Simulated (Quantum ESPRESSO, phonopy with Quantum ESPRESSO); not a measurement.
# KI (Fm-3m): phonons against volume

Aim: how the vibrations of KI shift with volume, and the expansion that follows.

Experimental results on record:
- volume expansion coefficient 113.7 1e-6/K near room temperature (given in “Descriptors for thermal expansion in solids”, 2017, arXiv:1701.03966)

Calculated with Quantum ESPRESSO 7.5; DFT LDA, scalar-relativistic, plane waves, GBRV ultrasoft pseudopotentials.

Report form: the programs' logs are mostly left out.

## 1. Set-up

Symmetry: Fm-3m, No. 225, cubic system. Conventional cell: a = 7.066 Å, b = 7.066 Å, c = 7.066 Å, α = 90.00°, β = 90.00°, γ = 90.00°. K has 6 I at 3.53 Å nearest. Nearest to I lie 6 K at 3.53 Å. Farther neighbours and most contacts between anions are not listed.

## 2. Probe on a coarse mesh

Before spending time, one coarse run tells the gap and the pressure of the starting cell.

probe.in reads:

```
&control
   calculation = 'scf'
   prefix = 'x'
   outdir = './tmp'
   pseudo_dir = './pseudo'
   tprnfor = .true.
   tstress = .true.
   verbosity = 'high'
/
&system
   ibrav = 0
   nat = 2
   ntyp = 2
   ecutwfc = 40.0
   ecutrho = 240.0
   occupations = 'smearing'
   smearing = 'gaussian'
   degauss = 0.01
/
&electrons
   conv_thr = 1.0d-07
   mixing_beta = 0.7
   electron_maxstep = 100
/
ATOMIC_SPECIES
 K      39.0983  K.upf
 I     126.9045  I.upf
CELL_PARAMETERS angstrom
     0.000000000    3.532775000    3.532775000
     3.532775000    0.000000000    3.532775000
     3.532775000    3.532775000    0.000000000
ATOMIC_POSITIONS crystal
 K      0.000000000   0.000000000   0.000000000
 I      0.500000000   0.500000000   0.500000000
K_POINTS automatic
 4 4 4 0 0 0
```

On the command line:

```sh
> OMP_NUM_THREADS=1 mpirun -n 8 pw.x -nk 8 -in probe.in > probe.out
```

Elapsed: 2.7 s, on 8 MPI ranks of Arm Neoverse V1, shared host; 21 s of CPU time.

A gap read on the k-mesh alone can miss the band edges.

This step gave:

```yaml
volume_per_atom: 44.09 Å³
pressure: -1.784 GPa
gap_on_the_k_mesh: 3.601 eV
```

The start is under -1.8 GPa at this level and looks like an insulator or semiconductor on this mesh.

## 3. Finding the static equilibrium

The vibrations must be taken about the equilibrium of this functional, not about the starting cell, so the structure is relaxed.

relax.in reads:

```
&control
   calculation = 'vc-relax'
   prefix = 'x'
   outdir = './tmp'
   pseudo_dir = './pseudo'
   tprnfor = .true.
   tstress = .true.
   forc_conv_thr = 2.0d-05
   etot_conv_thr = 1.0d-07
   nstep = 40
/
&system
   ibrav = 0
   nat = 2
   ntyp = 2
   ecutwfc = 40.0
   ecutrho = 240.0
   occupations = 'fixed'
   nbnd = 10
/
&electrons
   conv_thr = 1.0d-11
   mixing_beta = 0.7
   electron_maxstep = 100
/
&ions
/
&cell
   press_conv_thr = 0.1
/
ATOMIC_SPECIES
 K      39.0983  K.upf
 I     126.9045  I.upf
CELL_PARAMETERS angstrom
     0.000000000    3.532775000    3.532775000
     3.532775000    0.000000000    3.532775000
     3.532775000    3.532775000    0.000000000
ATOMIC_POSITIONS crystal
 K      0.000000000   0.000000000   0.000000000
 I      0.500000000   0.500000000   0.500000000
K_POINTS automatic
 6 6 6 0 0 0
```

On the command line:

```sh
> OMP_NUM_THREADS=1 mpirun -n 8 pw.x -nk 8 -in relax.in > relax.out
```

Run time: 26 s. Hardware: 8 MPI ranks.

Relaxation path:

```
step  energy less that of the first step (eV)  largest force (eV/Å)  volume (Å³)
   1                                   0.0000                0.0000        88.18
   2                                  -0.0087                0.0000        87.38
   3                                  -0.0208                0.0000        86.18
   4                                  -0.0362                0.0000        84.40
   5                                  -0.0529                0.0000        81.79
   6                                  -0.0625                0.0000        77.97
   7                                  -0.0625                0.0000        78.05
   8                                  -0.0625                0.0000        78.05
   9                                  -0.0404                0.0000        78.05
```

```
conventional cell, symmetrised  before  after   change
                         a (Å)   7.066  6.784   -4.0 %
                         b (Å)   7.066  6.784   -4.0 %
                         c (Å)   7.066  6.784   -4.0 %
              volume (Å³/atom)   44.09  39.02  -11.5 %
```

Final coordinates:

```cif
data_structure
_symmetry_space_group_name_H-M 'P 1'
_symmetry_Int_Tables_number 1
_cell_length_a 4.7968
_cell_length_b 4.7968
_cell_length_c 4.7968
_cell_angle_alpha 60.000
_cell_angle_beta 60.000
_cell_angle_gamma 60.000
_cell_volume 78.05
loop_
_atom_site_label
_atom_site_type_symbol
_atom_site_fract_x
_atom_site_fract_y
_atom_site_fract_z
_atom_site_occupancy
K1 K 0.00000 0.00000 0.00000 1
I2 I 0.50000 0.50000 0.50000 1
```

This step gave:

* volume per atom: 39.02 Å³
* pressure: -0.292 GPa
* gap on the k-mesh: 3.904 eV

After the last step pw.x solved the final cell once more on a basis chosen for it, which moves the energy without moving the atoms.

## 4. Ground state at this cell

A tight ground state at this cell gives the energy of this member; its pressure is the stress at this cutoff, which can carry an offset from the finite basis.

scf.in reads:

```
&control
   calculation = 'scf'
   prefix = 'x'
   outdir = './tmp'
   pseudo_dir = './pseudo'
   tprnfor = .true.
   tstress = .true.
/
&system
   ibrav = 0
   nat = 2
   ntyp = 2
   ecutwfc = 40.0
   ecutrho = 240.0
   occupations = 'fixed'
   nbnd = 10
/
&electrons
   conv_thr = 1.0d-12
   mixing_beta = 0.7
   electron_maxstep = 100
/
ATOMIC_SPECIES
 K      39.0983  K.upf
 I     126.9045  I.upf
CELL_PARAMETERS angstrom
     0.000000000    3.391868785    3.391868785
     3.391868785    0.000000000    3.391868785
     3.391868785    3.391868785    0.000000000
ATOMIC_POSITIONS crystal
 K      0.000000000   0.000000000   0.000000000
 I      0.500000000   0.500000000   0.500000000
K_POINTS automatic
 6 6 6 0 0 0
```

On the command line:

```sh
> OMP_NUM_THREADS=1 mpirun -n 8 pw.x -nk 8 -in scf.in > scf.out
```

Run time: 4.7 s. Hardware: 8 MPI ranks.

On a basis chosen for the relaxed cell the pressure is -0.29 GPa; this rest, from the change of basis and mesh, shifts the reference volume slightly, and the fit over volumes finds the true minimum.

## 5. Zone-centre response

In a polar crystal the Born charges and ε∞ give the long-range dipole term that a finite supercell misses. They are those of this k-mesh and were not tested on a denser one; where the gap is small they converge slowly, and the LO modes with them.

ph.in reads:

```
phonons
&inputph
   prefix = 'x'
   outdir = './tmp'
   fildyn = 'x.dyn'
   tr2_ph = 1.0d-18
   epsil = .true.
/
0.000000000 0.000000000 0.000000000
```

scf.in is that of step 4.

On the command line:

```sh
> OMP_NUM_THREADS=1 mpirun -n 8 ph.x -nk 8 -in ph.in > ph.out
```

Run time: 58 s. Hardware: 8 MPI ranks.

This step gave:

* Γ frequencies: -8.02, -8.02, -8.02, 118.6, 118.6, 118.6 cm⁻¹ (negative: imaginary)
* Γ symmetry: T_1u G_15 G_4- I, T_1u G_15 G_4- I, T_1u G_15 G_4- I, T_1u G_15 G_4- I, T_1u G_15 G_4- I, T_1u G_15 G_4- I

ε∞:

```
3.16 0.00 0.00
0.00 3.16 0.00
0.00 0.00 3.16
```

Born charge (rows field, columns displacement), before the sum rule (e), principal values of the symmetric part by kind of site:

```
atom  atoms with these values    low  middle   high   mean
  K1                        1   1.09    1.09   1.09   1.09
  I2                        1  -1.10   -1.10  -1.10  -1.10
```

In full for I2:

```
-1.10  0.00  0.00
 0.00 -1.10  0.00
 0.00  0.00 -1.10
```

The Born charges sum to zero within 0.019 e; the rest is removed before use. Acoustic frequencies in this log differ from zero by the error of the sum rule, which ph.x does not impose.

## 6. A displaced supercell

One atom (for the harmonic constants) or a pair of atoms (for the cubic ones) is moved by a few hundredths of an ångström; the forces on all atoms give a column of force constants. The threshold is tight because the forces are small.

System of this step: KI. It takes space group Imm2 (No. 44, orthorhombic). Conventional cell: a = 9.594 Å, b = 13.567 Å, c = 9.594 Å, α = 90.00°, β = 90.00°, γ = 90.00°. Nearest to K lie 6 I at 3.39 Å. K has 6 I at 3.39 Å nearest. Nearest to K lie 6 I at 3.39 to 3.41 Å. K has 6 I at 3.38 to 3.39 Å nearest. I has 6 K at 3.38 to 3.41 Å nearest. I has 6 K at 3.39 Å nearest. Farther neighbours and most contacts between anions are not listed.

disp-00002.in reads:

```
&control
   calculation = 'scf'
   prefix = 'x'
   outdir = './tmp'
   pseudo_dir = './pseudo'
   tprnfor = .true.
   disk_io = 'none'
/
&system
   ibrav = 0
   nat = 16
   ntyp = 2
   ecutwfc = 40.0
   ecutrho = 240.0
   occupations = 'fixed'
   nbnd = 66
/
&electrons
   conv_thr = 1.0d-11
   mixing_beta = 0.7
   electron_maxstep = 100
/
ATOMIC_SPECIES
 K      39.0983  K.upf
 I     126.9045  I.upf
CELL_PARAMETERS angstrom
     0.000000000    6.783737570    6.783737570
     6.783737570    0.000000000    6.783737570
     6.783737570    6.783737570    0.000000000
ATOMIC_POSITIONS crystal
 K      0.000000000   0.000000000   0.000000000
 K      0.500000000   0.000000000   0.000000000
 K      0.000000000   0.500000000   0.000000000
 K      0.500000000   0.500000000   0.000000000
 K      0.000000000   0.000000000   0.500000000
 K      0.500000000   0.000000000   0.500000000
 K      0.000000000   0.500000000   0.500000000
 K      0.500000000   0.500000000   0.500000000
 I      0.252084711   0.250000000   0.250000000
 I      0.750000000   0.250000000   0.250000000
 I      0.250000000   0.750000000   0.250000000
 I      0.750000000   0.750000000   0.250000000
 I      0.250000000   0.250000000   0.750000000
 I      0.750000000   0.250000000   0.750000000
 I      0.250000000   0.750000000   0.750000000
 I      0.750000000   0.750000000   0.750000000
K_POINTS automatic
 2 2 2 0 0 0
```

On the command line:

```sh
> OMP_NUM_THREADS=1 mpirun -n 4 pw.x -nk 4 -in disp-00002.in > disp-00002.out
```

The job ended after 4.3 min (4 MPI ranks; 17 min of CPU time).

This step gave:

| Item | Value |
| --- | --- |
| gap on the k-mesh | 3.903 eV |

At this level the gap is 3.90 eV on the k-mesh of the self-consistent run, which can miss the band edges.

## 7. A displaced supercell

disp-00001.in, as its differences from disp-00002.in of step 6:

```diff
@@ -30,3 +30,3 @@
 ATOMIC_POSITIONS crystal
- K      0.000000000   0.000000000   0.000000000
+ K      0.002084711   0.000000000   0.000000000
  K      0.500000000   0.000000000   0.000000000
@@ -38,3 +38,3 @@
  K      0.500000000   0.500000000   0.500000000
- I      0.252084711   0.250000000   0.250000000
+ I      0.250000000   0.250000000   0.250000000
  I      0.750000000   0.250000000   0.250000000
```

On the command line:

```sh
> OMP_NUM_THREADS=1 mpirun -n 4 pw.x -nk 4 -in disp-00001.in > disp-00001.out
```

The job ended after 4.4 min (4 MPI ranks; 17 min of CPU time).

## 8. Lattice dynamics at this volume, V/V0 1

This step: DFT LDA, scalar-relativistic, plane waves, GBRV ultrasoft pseudopotentials (phonopy with Quantum ESPRESSO 4.10.0 / 7.5).

Wall time 4.4 min (8 threads).

Numbers from this step:

```
point group                              : m-3m
highest frequency                        : 148.8 cm⁻¹
Debye temperature from the second moment : 174 K
lowest frequency on the path             : 0 cm⁻¹
zero-point energy                        : 0.03173 eV/cell
Γ frequencies                            : 0, 0, 0, 118.9, 118.9, 118.9 cm⁻¹ (negative: imaginary)
```

Phonopy, LO-TO term from ph.x's tensors. Phonon branches along the path, in cm⁻¹:

```
    point  branch 1  branch 2  branch 3  branch 4  branch 5  branch 6
        Γ         0         0         0       119       119       149
  halfway        22        22        68       122       122       128
        X        27        27        46       123       123       129
  halfway        32        36        45       121       124       129
        U        42        43        53       116       125       128
jump to K        42        43        53       116       125       128
  halfway        26        54        61       106       124       138
        Γ         0         0         0       119       119       149
  halfway        41        41        50       114       114       146
        L        61        61        72       106       106       142
  halfway        51        51        65       110       118       134
        W        38        38        63       113       127       127
  halfway        31        44        46       119       124       129
        X        27        27        46       123       123       129
```

Harmonic. Thermo, by row:

```
T (K)  F_vib (meV/atom)  S (J/mol-atom/K)  C_V (J/mol-atom/K)
    0             15.86                 0                   0
   50             13.54             11.75               15.44
  100              3.85             24.84               21.62
  150            -11.52             33.99               23.35
  200            -30.98             40.82               24.02
  250            -53.58             46.22               24.34
  300            -78.72             50.67               24.52
  350              -106             54.46               24.63
  400            -135.1             57.75                24.7
  450            -165.8             60.66               24.75
  500            -197.9             63.27               24.78
  550            -231.3             65.64               24.81
  600            -265.9              67.8               24.83
  650            -301.6             69.78               24.84
  700            -338.2             71.63               24.86
  750            -375.8             73.34               24.87
  800            -414.2             74.95               24.88
  850            -453.4             76.46               24.88
  900            -493.4             77.88               24.89
  950            -534.1             79.22               24.89
 1000            -575.5              80.5                24.9
```

Phonopy on the run's constants, 15x15x15 mesh, Gaussian sigma 2.0 cm⁻¹. The modes by wavenumber; read off at these points; values in 1/cm⁻¹/cell:

```
wavenumber (cm⁻¹)        I        K
             -5.0   6.0e-6        0
              0.0   1.4e-4   4.0e-5
              5.0   3.1e-4   9.1e-5
             10.0  0.00145   4.4e-4
             15.0  0.00436  0.00126
             20.0  0.00810  0.00224
             25.0   0.0207  0.00548
             30.0   0.0376  0.00945
             35.0   0.0456   0.0106
             40.0   0.0518   0.0109
             45.0   0.0568   0.0104
             50.0   0.0569  0.00819
             55.0   0.0688  0.00627
             58.5   0.0754  0.00423
             60.0   0.0734  0.00361
             65.0   0.0722  0.00272
             66.2   0.0737  0.00242
             70.0   0.0295   6.5e-4
             75.0   4.2e-4   9.0e-6
             80.0        0        0
             85.0        0        0
             90.0        0        0
             95.0        0        0
            100.0   1.3e-5   7.4e-4
            105.0  0.00141   0.0356
            110.0  0.00684   0.0761
            115.0   0.0114   0.0760
            120.0   0.0184   0.0860
            122.7   0.0206   0.0931
            125.0   0.0166   0.0809
            130.0  0.00878   0.0712
            135.0  0.00315   0.0474
            140.0  0.00283   0.0377
            145.0  0.00232   0.0148
            150.0   3.4e-4  0.00134
            155.0        0   3.6e-6
```

No LO-TO term. The modes at Γ (shares of kinetic energy by element, %):

```
mode  frequency (cm⁻¹)  symmetry  K %  I %
   1               0.0       T1u   24   76
   2               0.0       T1u   24   76
   3               0.0       T1u   24   76
   4             118.9       T1u   76   24
   5             118.9       T1u   76   24
   6             118.9       T1u   76   24
```

Displacements in mode 5 (118.9 cm⁻¹), the largest set to 1:
```
K1   0.00  0.00  1.00
I2   0.00  0.00 -0.31
```

No mode is imaginary beyond numerical noise along the path.

The time given is that of the 2 pw.x runs on displaced cells behind this step.

The supercell is 7.8 Å across at its narrowest and was not tested against a larger one: only its own wavevectors are exact, and acoustic branches between them, with the entropy at low temperature, can be off.

## 9. Self-consistent run, V/V0 1.02

This step: DFT LDA, scalar-relativistic, plane waves, GBRV ultrasoft pseudopotentials (Quantum ESPRESSO 7.5).

System of this step: KI. It takes space group Fm-3m (No. 225, cubic). Conventional cell: a = 6.829 Å, b = 6.829 Å, c = 6.829 Å, α = 90.00°, β = 90.00°, γ = 90.00°. K has 6 I at 3.41 Å nearest. Nearest to I lie 6 K at 3.41 Å. Farther neighbours and most contacts between anions are not listed.

scf.in, as its differences from that of step 5:

```diff
@@ -26,5 +26,5 @@
 CELL_PARAMETERS angstrom
-     0.000000000    3.391868785    3.391868785
-     3.391868785    0.000000000    3.391868785
-     3.391868785    3.391868785    0.000000000
+     0.000000000    3.414332147    3.414332147
+     3.414332147    0.000000000    3.414332147
+     3.414332147    3.414332147    0.000000000
 ATOMIC_POSITIONS crystal
```

On the command line:

```sh
> OMP_NUM_THREADS=1 mpirun -n 8 pw.x -nk 8 -in scf.in > scf.out
```

Wall time 5.7 s (8 MPI ranks).

At this level the gap is 3.85 eV on the k-mesh of the self-consistent run, which can miss the band edges.

## 10. Zone-centre response

ph.in is that of step 5.

scf.in is that of step 9.

On the command line:

```sh
> OMP_NUM_THREADS=1 mpirun -n 8 ph.x -nk 8 -in ph.in > ph.out
```

The job ended after 61 s (8 MPI ranks).

The Born charges sum to zero within 0.019 e; the rest is removed before use. Acoustic frequencies in this log differ from zero by the error of the sum rule, which ph.x does not impose.

## 11. Forces on a displaced cell

System of this step: KI. It takes space group Imm2 (No. 44, orthorhombic). Conventional cell: a = 9.657 Å, b = 13.657 Å, c = 9.657 Å, α = 90.00°, β = 90.00°, γ = 90.00°. Nearest to K lie 6 I at 3.40 to 3.43 Å. Nearest to K lie 6 I at 3.41 Å. Nearest to I lie 6 K at 3.41 Å. Farther neighbours and most contacts between anions are not listed.

disp-00001.in, as its differences from that of step 7:

```diff
@@ -26,7 +26,7 @@
 CELL_PARAMETERS angstrom
-     0.000000000    6.783737570    6.783737570
-     6.783737570    0.000000000    6.783737570
-     6.783737570    6.783737570    0.000000000
+     0.000000000    6.828664294    6.828664294
+     6.828664294    0.000000000    6.828664294
+     6.828664294    6.828664294    0.000000000
 ATOMIC_POSITIONS crystal
- K      0.002084711   0.000000000   0.000000000
+ K      0.002070996   0.000000000   0.000000000
  K      0.500000000   0.000000000   0.000000000
```

On the command line:

```sh
> OMP_NUM_THREADS=1 mpirun -n 4 pw.x -nk 4 -in disp-00001.in > disp-00001.out
```

It took 4.8 min on 4 MPI ranks; 19 min of CPU time.

## 12. Phonons, V/V0 1.02

This step: DFT LDA, scalar-relativistic, plane waves, GBRV ultrasoft pseudopotentials (phonopy with Quantum ESPRESSO 4.10.0 / 7.5).

It took 4.8 min on 8 threads; 37 min of CPU time.

Phonopy, LO-TO term from ph.x's tensors. Phonon branches along the path, in cm⁻¹:

```
    point  branch 1  branch 2  branch 3  branch 4  branch 5  branch 6
        Γ         0         0         0       114       114       145
  halfway        23        23        65       117       117       124
        X        28        28        47       117       117       123
  halfway        32        36        46       116       118       123
        U        42        43        52       111       120       123
jump to K        42        43        52       111       120       123
  halfway        27        52        59       101       119       134
        Γ         0         0         0       114       114       145
  halfway        39        39        48       109       109       142
        L        58        58        70       102       102       138
  halfway        50        50        63       105       113       130
        W        39        39        60       109       122       122
  halfway        32        45        46       114       119       123
        X        28        28        47       117       117       123
```

No mode is imaginary beyond numerical noise along the path. The highest zone-centre mode (no LO–TO term) moved by -4.4 % for a volume change of +2.0 %.

The time given is that of the 2 pw.x runs on displaced cells behind this step.

## 13. Ground state at this cell, V/V0 0.98

This step: DFT LDA, scalar-relativistic, plane waves, GBRV ultrasoft pseudopotentials (Quantum ESPRESSO 7.5).

System of this step: KI. Symmetry: Fm-3m, No. 225, cubic system. The conventional cell has a = 6.738 Å, b = 6.738 Å, c = 6.738 Å, α = 90.00°, β = 90.00°, γ = 90.00°. Nearest to K lie 6 I at 3.37 Å. Nearest to I lie 6 K at 3.37 Å. Farther neighbours and most contacts between anions are not listed.

scf.in, as its differences from that of step 10:

```diff
@@ -26,5 +26,5 @@
 CELL_PARAMETERS angstrom
-     0.000000000    3.414332147    3.414332147
-     3.414332147    0.000000000    3.414332147
-     3.414332147    3.414332147    0.000000000
+     0.000000000    3.369103879    3.369103879
+     3.369103879    0.000000000    3.369103879
+     3.369103879    3.369103879    0.000000000
 ATOMIC_POSITIONS crystal
```

On the command line:

```sh
> OMP_NUM_THREADS=1 mpirun -n 8 pw.x -nk 8 -in scf.in > scf.out
```

It took 5.3 s on 8 MPI ranks; 42 s of CPU time.

The run ends at a pressure of 0.06 GPa.

(Part 1 of 3 ends here.)

[Logs are printed without paths, hosts, clocks, repeated set-up lines and the standing remarks that a program may print on its own settings, such as how far it seeks lower states.]

[Hosts, paths, dates, database ids (printed as entryN), source tags and the programs' standing remarks are cut or masked in the printed files.]

[A step with changed settings may run another functional than the one named; its input shows which.]

[Of the runs on displaced cells, only some may be shown.]
